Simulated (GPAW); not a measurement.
# Cu3N (Pm-3m): G0W0 on several meshes in GPAW

Aim: the GW shift of Cu3N (Pm-3m) against the k mesh.

Main program and level: GPAW 26.7.0; PBE and many-body steps on it, plane waves.

The database entry behind the starting cell differs from later determinations by our own check (0.1 to 0.3 % short, probably kX units), so it need not match the best structure at ambient conditions.

### Step 1. The structure

The structure is cubic, space group Pm-3m (No. 221). The conventional cell has a = 3.807 Å, b = 3.807 Å, c = 3.807 Å, α = 90.00°, β = 90.00°, γ = 90.00°. Nearest to Cu lie 2 N at 1.90 Å. N has 6 Cu at 1.90 Å nearest. Farther neighbours and most contacts between anions are not listed.

As a file:

```
Cu N
1.0
     3.80700    0.00000    0.00000
     0.00000    3.80700    0.00000
     0.00000    0.00000    3.80700
Cu N
3 1
Direct
  0.50000 0.00000 0.00000
  0.00000 0.50000 0.00000
  0.00000 0.00000 0.50000
  0.00000 0.00000 0.00000
```

The cell and positions come from the Crystallography Open Database and are kept as given unless a step says otherwise.

### Step 2. Empty states on the mesh, 4×4×4 mesh, 830 bands

This step: GPAW 26.7.0; DFT, PBE, plane waves, PAW.

The sums over transitions need many empty states on a uniform mesh; this step solves for them.

The input, run.py:

```python
import json
import numpy as np
from gpaw.mpi import world
from gpaw import GPAW

calc = GPAW('gs.gpw').fixed_density(kpts={'size': (4, 4, 4), 'gamma': True},
    parallel={'domain': 1, 'band': 1},
    txt='nscf.txt')
calc.diagonalize_full_hamiltonian(nbands=830)
calc.write('full.gpw', mode='all')
res = {}
kpts = calc.get_ibz_k_points()
res['kpts'] = kpts
res['eigenvalues'] = [calc.get_eigenvalues(kpt=k) for k in range(len(kpts))]
res['n_electrons'] = calc.get_number_of_electrons()

if world.rank == 0:
    with open('result.json', 'w') as f:
        json.dump(res, f, default=lambda x: x.tolist())
```

The run is started by

```bash
$ mpirun -n 4 gpaw python run.py
```

Numbers of over 12 decimals in the logs are rounded to 6 here.

Output:

```text
Diagonalizing LCAO Hamiltonian
Converting LCAO to pw mode
convergence criteria:
- Maximum integral of absolute [eigenst]ate change: 4e-08 eV^2 / valence electron
maximum number of iterations: 100

SCF iterations
|iter     |     time |      energy | eigst |  dens |
|iter:   1|  |             | +0.15 |       |
|iter:   2|  |             | -1.33 |       |
|iter:   3|  |             | -3.15 |       |
|iter:   4|  |             | -4.32 |       |
|iter:   5|  |             | -5.54 |       |
|iter:   6|  |             | -6.57 |       |
|iter:   7|  |             | -7.47c|       |
SCF steps: 7
  __  _  _
 | _ |_)|_||  |
 |__||  | ||/\| - 26.7.0

Input parameters:
  mode=PW(ecut=600.0),
  convergence={'density': 1e-06, 'bands': -3},
  gpts=array([24, 24, 24]),
  kpts=MonkhorstPack(size=(4, 4, 4), gamma=True),
  maxiter=100,
  nbands=27,
  occupations=Occupations(name='fermi-dirac', width=0.001, fixmagmom=False),
  parallel={'domain': 1, 'band': 1},
  xc=XC(name='PBE')
Matrix size: 1839x1839
# Writing to full.gpw (mode='all')
  [... matrices ...]

timing:  # [seconds]
  Total: 13.100  # ━━━━━━━━━━━━━━━━━━━━━━━━━━━━━━━━━━━━━━━━━━━━━━━━━━━━━━━━━━
```

Elapsed: 18 s, on 4 MPI ranks of Intel Xeon Platinum 8559C (Emerald Rapids), shared host; peak memory 1.9 GiB; 71 s of CPU time.

This step gave:

- gap: 0.1697 eV
- k of the valence top: 0.5, 0.5, 0.5
- k of the conduction bottom: 0.5, 0.5, 0
- least direct gap: 0.7034 eV
- k points computed: 10
- lowest point of the top converged band, above the valence top: 331.2457 eV

On this mesh the gap is 0.170 eV.

### Step 3. 4×4×4

G0W0 replaces the xc potential by the self-energy, built once from these orbitals. Only a window of levels is corrected, while the sums run over the empty bands that the input names.

This step: G0W0 on PBE, plane waves, PAW.

The input, run.py:

```python
import json
import numpy as np
from gpaw.mpi import world
from gpaw.response.g0w0 import G0W0

gw = G0W0('full.gpw',
    filename='gw',
    kpts=[0, 7, 8, 9],
    bands=(17, 21),
    ecut=105,
    nbands=134,
    integrate_gamma='WS',
    ppa=True)
gw.calculate()
res = {mode: {k: v for k, v in r.items() if k != 'sigma_eskwn'}
       for mode, r in gw.all_results.items()}

if world.rank == 0:
    with open('result.json', 'w') as f:
        json.dump(res, f, default=lambda x: x.tolist())
```

The run is started by

```bash
$ mpirun -n 4 gpaw python run.py
```

Output:

```text
Using integrator: PointIntegrator
FrequencyGridDescriptor(from 0.000+0.000j to 0.000+27.211j eV, 2 points)
Nonperiodic BCs:  [False False False]
Using integrator: PointIntegrator
FrequencyGridDescriptor(from 0.000+0.000j to 0.000+27.211j eV, 2 points)
Nonperiodic BCs:  [False False False]
  ___  _ _ _
 |   || | | |
 | | || | | |
 |__ ||_____|
 |___|

BZ k-points: Symmetries present (total): 48

  [... matrices ...]
64 k-points: 4 x 4 x 4 Monkhorst-Pack grid + [1/8,1/8,1/8]
10 k-points in the irreducible part of the Brillouin zone
       k-points in crystal coordinates                weights
   0:     0.00000000    0.00000000    0.00000000          1/64
   1:     0.25000000    0.00000000    0.00000000          6/64
   2:     0.25000000    0.25000000    0.00000000         12/64
   3:     0.25000000    0.25000000    0.25000000          8/64
   4:     0.50000000    0.00000000    0.00000000          3/64
   5:     0.50000000    0.25000000    0.00000000         12/64
   6:     0.50000000    0.25000000    0.25000000         12/64
   7:     0.50000000    0.50000000    0.00000000          3/64
   8:     0.50000000    0.50000000    0.25000000          6/64
   9:     0.50000000    0.50000000    0.50000000          1/64

Distributing spins, k-points and bands (1 x 4 x 4) over 4 processes
Number of blocks: 1

Quasi particle states:
k-points (IBZ indices): [0, 7, 8, 9]
Band range: (17, 21)
  [... matrices ...]
Computational parameters:
Plane wave cut-off: 105 eV
Number of bands: 134
Coulomb cutoff: None
Broadening: 0.1 eV

fxc modes: GW
Kernel: RPA
Using Godby-Needs plasmon-pole approximation:
  Fitting energy: i*E0, E0 = 1.000 Hartree
Summing all q:

Calculating screened Coulomb potential
No Coulomb truncation
FrequencyGridDescriptor(from 0.000+0.000j to 0.000+27.211j eV, 2 points)
Removing empty qpoint cache files...

Calculating chi0 body with:
    Ground state adapter containing:
    Number of spins: 1
    Number of kpoints: 64
    Number of irreducible kpoints: 10
    Number of completely occupied states: 19
    Number of partially occupied states: 19
    Occupied states memory: 4.0078125 M / cpu

    Linear response parametrization:
    q_c: [0.0, 0.0, 0.0]
    Number of frequency points: 2
    Planewave cutoff: 105.0
    Number of bands: 134
    Number of planewaves: 147
    Broadening (eta): 1e-06
    comm.size: 4
    kncomm.size: 4
    blockcomm.size: 1

    Memory estimate of potentially large arrays:
        chi0_wGG: 0.659454 M / cpu
Integrating chi0 body.

Symmetries of q_c:
    Direct symmetries (Uq -> q): 48
    Indirect symmetries (TUq -> q): 0
In total 48 allowed symmetries.

  [... matrices ...]
10 groups of equivalent kpoints. 84.375% reduction.

Integral kind: response function
Integrating chi0 head and wings.

Symmetries of q_c:
    Direct symmetries (Uq -> q): 48
    Indirect symmetries (TUq -> q): 0
In total 48 allowed symmetries.

  [... matrices ...]
10 groups of equivalent kpoints. 84.375% reduction.

Integral kind: response function wings

Calculating chi0 body with:
    Ground state adapter containing:
    Number of spins: 1
    Number of kpoints: 64
    Number of irreducible kpoints: 10
    Number of completely occupied states: 19
    Number of partially occupied states: 19
    Occupied states memory: 4.0078125 M / cpu

    Linear response parametrization:
[... the further q-points ...]

Results:
f:      Occupation numbers
eps:     KS-eigenvalues [eV]
vxc:     KS vxc [eV]
exx:     Exact exchange [eV]
sigma:   Self-energies [eV]
dsigma:  Self-energy derivatives
Z:       Renormalization factors
qp:      QP-energies [eV]

k-point 0 (0): (0.000, 0.000, 0.000)                GW
band       f     eps     vxc     exx   sigma  dsigma       Z      qp
                                                                   GW
  17   1.000   3.715 -39.080 -49.278   9.693  -0.454   0.688   3.367
  18   1.000   3.758 -38.735 -48.486   9.249  -0.455   0.687   3.413
  19   0.000   6.565 -32.581 -30.247  -1.464  -0.362   0.734   7.204
  20   0.000  10.857 -18.411 -13.397  -4.403  -0.289   0.776  11.331

k-point 1 (7): (0.500, 0.500, 0.000)                GW
band       f     eps     vxc     exx   sigma  dsigma       Z      qp
                                                                   GW
  17   1.000   4.475 -34.392 -41.986   7.208  -0.399   0.715   4.199
  18   1.000   4.860 -32.931 -40.023   6.919  -0.393   0.718   4.737
[...]
k-point 2 (8): (0.500, 0.500, 0.250)                GW
band       f     eps     vxc     exx   sigma  dsigma       Z      qp
                                                                   GW
[...]
k-point 3 (9): (0.500, 0.500, 0.500)                GW
band       f     eps     vxc     exx   sigma  dsigma       Z      qp
                                                                   GW
[...]
18   1.000   5.552 -33.250 -39.155   5.740  -0.376   0.727   5.431
  19   0.000   6.329 -10.370  -7.156  -3.376  -0.248   0.801   6.200
  20   0.000   6.329 -10.370  -7.156  -3.375  -0.248   0.801   6.200
```

It took 54 s on 4 MPI ranks; peak memory 1.6 GiB.

Numbers from this step:

```yaml
g0w0_gap_on_the_mesh: 0.1313 eV
least_direct_g0w0_gap_on_the_computed_points: 0.6863 eV
z_at_the_valence_top: 0.7267
z_at_the_conduction_bottom: 0.7832
starting_gap_on_the_mesh: 0.1697 eV
k_of_the_valence_top: 0.5, 0.5, 0.5
k_of_the_conduction_bottom: 0.5, 0.5, 0
```

The gap on the mesh goes from 0.17 eV to 0.13 eV, a correction of −0.04 eV.

### Step 4. Empty states on the mesh, 6×6×6 mesh, 144 bands

This step: DFT, PBE, plane waves, PAW.

The input, run.py:

```python
import json
import numpy as np
from gpaw.mpi import world
from gpaw import GPAW

calc = GPAW('gs.gpw').fixed_density(kpts={'size': (6, 6, 6), 'gamma': True},
    parallel={'domain': 1, 'band': 1},
    txt='nscf.txt')
calc.diagonalize_full_hamiltonian(nbands=144)
calc.write('full.gpw', mode='all')
res = {}
kpts = calc.get_ibz_k_points()
res['kpts'] = kpts
res['eigenvalues'] = [calc.get_eigenvalues(kpt=k) for k in range(len(kpts))]
res['n_electrons'] = calc.get_number_of_electrons()

if world.rank == 0:
    with open('result.json', 'w') as f:
        json.dump(res, f, default=lambda x: x.tolist())
```

The run is started by

```bash
$ mpirun -n 4 gpaw python run.py
```

Output:

```text
Diagonalizing LCAO Hamiltonian
Converting LCAO to pw mode
convergence criteria:
- Maximum integral of absolute [eigenst]ate change: 4e-08 eV^2 / valence electron
maximum number of iterations: 100

SCF iterations
|iter     |     time |      energy | eigst |  dens |
|iter:   1|  |             | +0.12 |       |
|iter:   2|  |             | -1.40 |       |
|iter:   3|  |             | -3.18 |       |
|iter:   4|  |             | -4.35 |       |
|iter:   5|  |             | -5.63 |       |
|iter:   6|  |             | -6.69 |       |
|iter:   7|  |             | -7.47c|       |
SCF steps: 7
  __  _  _
 | _ |_)|_||  |
 |__||  | ||/\| - 26.7.0

Input parameters:
  mode=PW(ecut=600.0),
  convergence={'density': 1e-06, 'bands': -3},
  gpts=array([24, 24, 24]),
  kpts=MonkhorstPack(size=(6, 6, 6), gamma=True),
  maxiter=100,
  nbands=27,
  occupations=Occupations(name='fermi-dirac', width=0.001, fixmagmom=False),
  parallel={'domain': 1, 'band': 1},
  xc=XC(name='PBE')
Matrix size: 1855x1855
# Writing to full.gpw (mode='all')
  [... matrices ...]

timing:  # [seconds]
  Total: 15.972  # ━━━━━━━━━━━━━━━━━━━━━━━━━━━━━━━━━━━━━━━━━━━━━━━━━━━━━━━━━━
```

The job ended after 22 s (4 MPI ranks; peak memory 1.9 GiB; 86 s of CPU time).

Numbers from this step:

- gap: 0.1697 eV
- k of the valence top: 0.5, 0.5, 0.5
- k of the conduction bottom: 0.5, 0.5, 0
- least direct gap: 0.7155 eV
- k points computed: 20
- lowest point of the top converged band, above the valence top: 85.6217 eV

On this mesh the gap is 0.170 eV.

### Step 5. 6×6×6

This step: G0W0 on PBE, plane waves, PAW.

The input, run.py:

```python
import json
import numpy as np
from gpaw.mpi import world
from gpaw.response.g0w0 import G0W0

gw = G0W0('full.gpw',
    filename='gw',
    kpts=[0, 16, 18, 19],
    bands=(17, 21),
    ecut=105,
    nbands=134,
    integrate_gamma='WS',
    ppa=True)
gw.calculate()
res = {mode: {k: v for k, v in r.items() if k != 'sigma_eskwn'}
       for mode, r in gw.all_results.items()}

if world.rank == 0:
    with open('result.json', 'w') as f:
        json.dump(res, f, default=lambda x: x.tolist())
```

The run is started by

```bash
$ mpirun -n 4 gpaw python run.py
```

Output:

```text
Using integrator: PointIntegrator
FrequencyGridDescriptor(from 0.000+0.000j to 0.000+27.211j eV, 2 points)
Nonperiodic BCs:  [False False False]
Using integrator: PointIntegrator
FrequencyGridDescriptor(from 0.000+0.000j to 0.000+27.211j eV, 2 points)
Nonperiodic BCs:  [False False False]
  ___  _ _ _
 |   || | | |
 | | || | | |
 |__ ||_____|
 |___|

BZ k-points: Symmetries present (total): 48

  [... matrices ...]
216 k-points: 6 x 6 x 6 Monkhorst-Pack grid + [1/12,1/12,1/12]
20 k-points in the irreducible part of the Brillouin zone
       k-points in crystal coordinates                weights
   0:     0.00000000    0.00000000    0.00000000          1/216
   1:     0.16666667    0.00000000    0.00000000          6/216
   2:     0.16666667    0.16666667    0.00000000         12/216
[...]
9:     0.33333333    0.33333333    0.33333333          8/216
          ...
  19:     0.50000000    0.50000000    0.50000000          1/216

Distributing spins, k-points and bands (1 x 4 x 4) over 4 processes
Number of blocks: 1

Quasi particle states:
k-points (IBZ indices): [0, 16, 18, 19]
Band range: (17, 21)
  [... matrices ...]
Computational parameters:
Plane wave cut-off: 105 eV
Number of bands: 134
Coulomb cutoff: None
Broadening: 0.1 eV

fxc modes: GW
Kernel: RPA
Using Godby-Needs plasmon-pole approximation:
  Fitting energy: i*E0, E0 = 1.000 Hartree
Summing all q:

Calculating screened Coulomb potential
No Coulomb truncation
FrequencyGridDescriptor(from 0.000+0.000j to 0.000+27.211j eV, 2 points)
Removing empty qpoint cache files...

Calculating chi0 body with:
    Ground state adapter containing:
    Number of spins: 1
    Number of kpoints: 216
    Number of irreducible kpoints: 20
    Number of completely occupied states: 19
[...]
Indirect symmetries (TUq -> q): 0
In total 48 allowed symmetries.

  [... matrices ...]
20 groups of equivalent kpoints. 90.740741% reduction.

Integral kind: response function
Integrating chi0 head and wings.

Symmetries of q_c:
    Direct symmetries (Uq -> q): 48
    Indirect symmetries (TUq -> q): 0
In total 48 allowed symmetries.

  [... matrices ...]
20 groups of equivalent kpoints. 90.740741% reduction.

Integral kind: response function wings

Calculating chi0 body with:
    Ground state adapter containing:
    Number of spins: 1
    Number of kpoints: 216
    Number of irreducible kpoints: 20
    Number of completely occupied states: 19
    Number of partially occupied states: 19
[... the further q-points ...]

Results:
f:      Occupation numbers
eps:     KS-eigenvalues [eV]
vxc:     KS vxc [eV]
exx:     Exact exchange [eV]
sigma:   Self-energies [eV]
dsigma:  Self-energy derivatives
Z:       Renormalization factors
qp:      QP-energies [eV]

k-point 0 (0): (0.000, 0.000, 0.000)                GW
band       f     eps     vxc     exx   sigma  dsigma       Z      qp
                                                                   GW
  17   1.000   3.715 -39.080 -49.244   9.665  -0.458   0.686   3.373
  18   1.000   3.758 -38.735 -48.471   9.231  -0.453   0.688   3.411
  19   0.000   6.565 -32.581 -30.223  -1.457  -0.360   0.735   7.228
[...]
k-point 1 (16): (0.500, 0.500, 0.000)                GW
band       f     eps     vxc     exx   sigma  dsigma       Z      qp
                                                                   GW
[...]
k-point 2 (18): (0.500, 0.500, 0.333)                GW
band       f     eps     vxc     exx   sigma  dsigma       Z      qp
                                                                   GW
[...]
k-point 3 (19): (0.500, 0.500, 0.500)                GW
band       f     eps     vxc     exx   sigma  dsigma       Z      qp
                                                                   GW
[...]
19   0.000   6.329 -10.370  -7.371  -3.161  -0.243   0.804   6.198
  20   0.000   6.329 -10.370  -7.371  -3.161  -0.243   0.804   6.198
```

Elapsed: 3.6 min, on 4 MPI ranks; peak memory 2.2 GiB.

Numbers from this step:

```
G0W0 gap on the mesh                         : 0.1297 eV
least direct G0W0 gap on the computed points : 0.7036 eV
Z at the valence top                         : 0.7280
Z at the conduction bottom                   : 0.7856
starting gap on the mesh                     : 0.1697 eV
k of the valence top                         : 0.5, 0.5, 0.5
k of the conduction bottom                   : 0.5, 0.5, 0
```

Against G0W0 in GPAW (4×4×4 mesh, 134 bands, screening to 105 eV, Godby-Needs plasmon pole), the gap moves by −0.002 eV.

### Step 6. The runs together

Times are wall times on 4 MPI ranks of Intel Xeon Platinum 8559C (Emerald Rapids), shared host, good to a factor of about two.

| run | mesh | bands | screening cutoff (eV) | DFT gap (eV) | gap on the mesh (eV) | direct (eV) | time |
| --- | --- | --- | --- | --- | --- | --- | --- |
| 4×4×4 | 4×4×4 | 134 | 105 | 0.170 | 0.131 | 0.686 | 54 s |
| 6×6×6 | 6×6×6 | 134 | 105 | 0.170 | 0.130 | 0.704 | 3.6 min |

### Step 7. Outcome

```
4×4×4        : 0.131 eV
6×6×6        : 0.130 eV
known limits : not at the basis limit; d shell near the gap, gap tends to lie low; coarse k mesh
```

In words: 6×6×6: −0.002 eV against 4×4×4. Bands and cutoff are finite, so the gap is not at the basis limit. The miss can reach some tenths of an eV and take either sign; the mesh is an error of its own. These stock PAW sets were not made for GW. The 4×4×4 mesh is coarse for this cell, which bears on the long-range parts of exchange and screening. A d shell, filled or nearly so, lies near the gap. One-shot GW converges very slowly in bands there, not always from below, and on a semilocal start the gap tends to come out low; starts rich in exact exchange can overshoot instead.

[Paths, hosts, dates, memory and timing lines, banners, echoed tables and standing remarks are left out of the program output.]

[Logs are printed without paths, hosts, clocks, repeated set-up lines and the standing remarks that a program may print on its own settings, such as how far it seeks lower states.]

[Runs of the session that timed out or met a known fault of the program may be left out.]

[Hosts, paths, dates, database ids (printed as entryN), source tags and the programs' standing remarks are cut or masked in the printed files.]
